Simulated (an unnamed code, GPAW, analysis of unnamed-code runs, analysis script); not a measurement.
Records of electronic-structure calculations.

### H_Br in LiBr (Fm-3m): levels and formation energies (GPAW)

The cell holds 54 atoms: 27 Li, 26 Br and 1 H. Cell: a = 11.481 Å, b = 11.481 Å, c = 11.481 Å, α = 60.0°, β = 60.0°, γ = 60.0°. It derives from LiBr (space group Fm-3m). Nearest the centre at fractional (0.500, 0.500, 0.500): H28 at 0.07 Å, Li47 at 2.96 Å, Li29 at 2.96 Å, Li45 at 2.97 Å, Li51 at 2.97 Å, Li35 at 2.97 Å, Li33 at 2.98 Å, Br24 at 3.75 Å. The cell carries charge +1.

| Quantity | Value |
| --- | --- |
| method | GPAW plane-wave PAW DFT, PBEsol; relaxation of all atoms of a defect supercell at fixed charge in a uniform background (and 4 further levels or steps) |
| program | GPAW 26.7.0 and analysis script |
| settings of one run | k points one point (1/4, 1/4, 1/4), mode pw, nbands 113, convergence density: 1e-05, forces: 0.001, cutoff 550 eV, twin task dl-fda39e84d0d4238d, cell from the host's, relaxed in a run of its own |
| cost | 6 runs, 1.5 h in all on 4 MPI ranks of Arm Neoverse N1, shared host (the runs of this entry) |
| notes | The cell carries charge +1 in a uniform background. Of the steps between neighbouring charges, (0/−1) (5.16 eV) lies outside the gap. Where such a step puts a carrier into a host band, it costs more at these k-points than at the band edge (no band-filling term is applied), and its value means little; where the carrier stays bound, the too small gap or a large relaxation puts the step outside. Limits: PBEsol makes the gap too small and tends to spread out bound carriers. |
| gap of the host | 4.98 eV |
| level (plus 1/0) | 0.60 eV above the valence top |
| formation energy at charge plus 1, Fermi level at the valence top, the exchanged atoms from their elements | 2.36 eV |
| formation energy at charge 0, Fermi level at the valence top, the exchanged atoms from their elements | 2.95 eV |

With GPAW, H_Br has (+1/0) at 0.60 eV above the valence top, in a gap of 4.98 eV (charges −1 to +1 were run). The largest correction, 0.358 eV at charge −1, is 0.161 eV from the point charge and 0.197 eV from the shift.

[Hosts, paths, dates, database ids (printed as entryN), source tags and the programs' standing remarks are cut or masked in the printed files.]
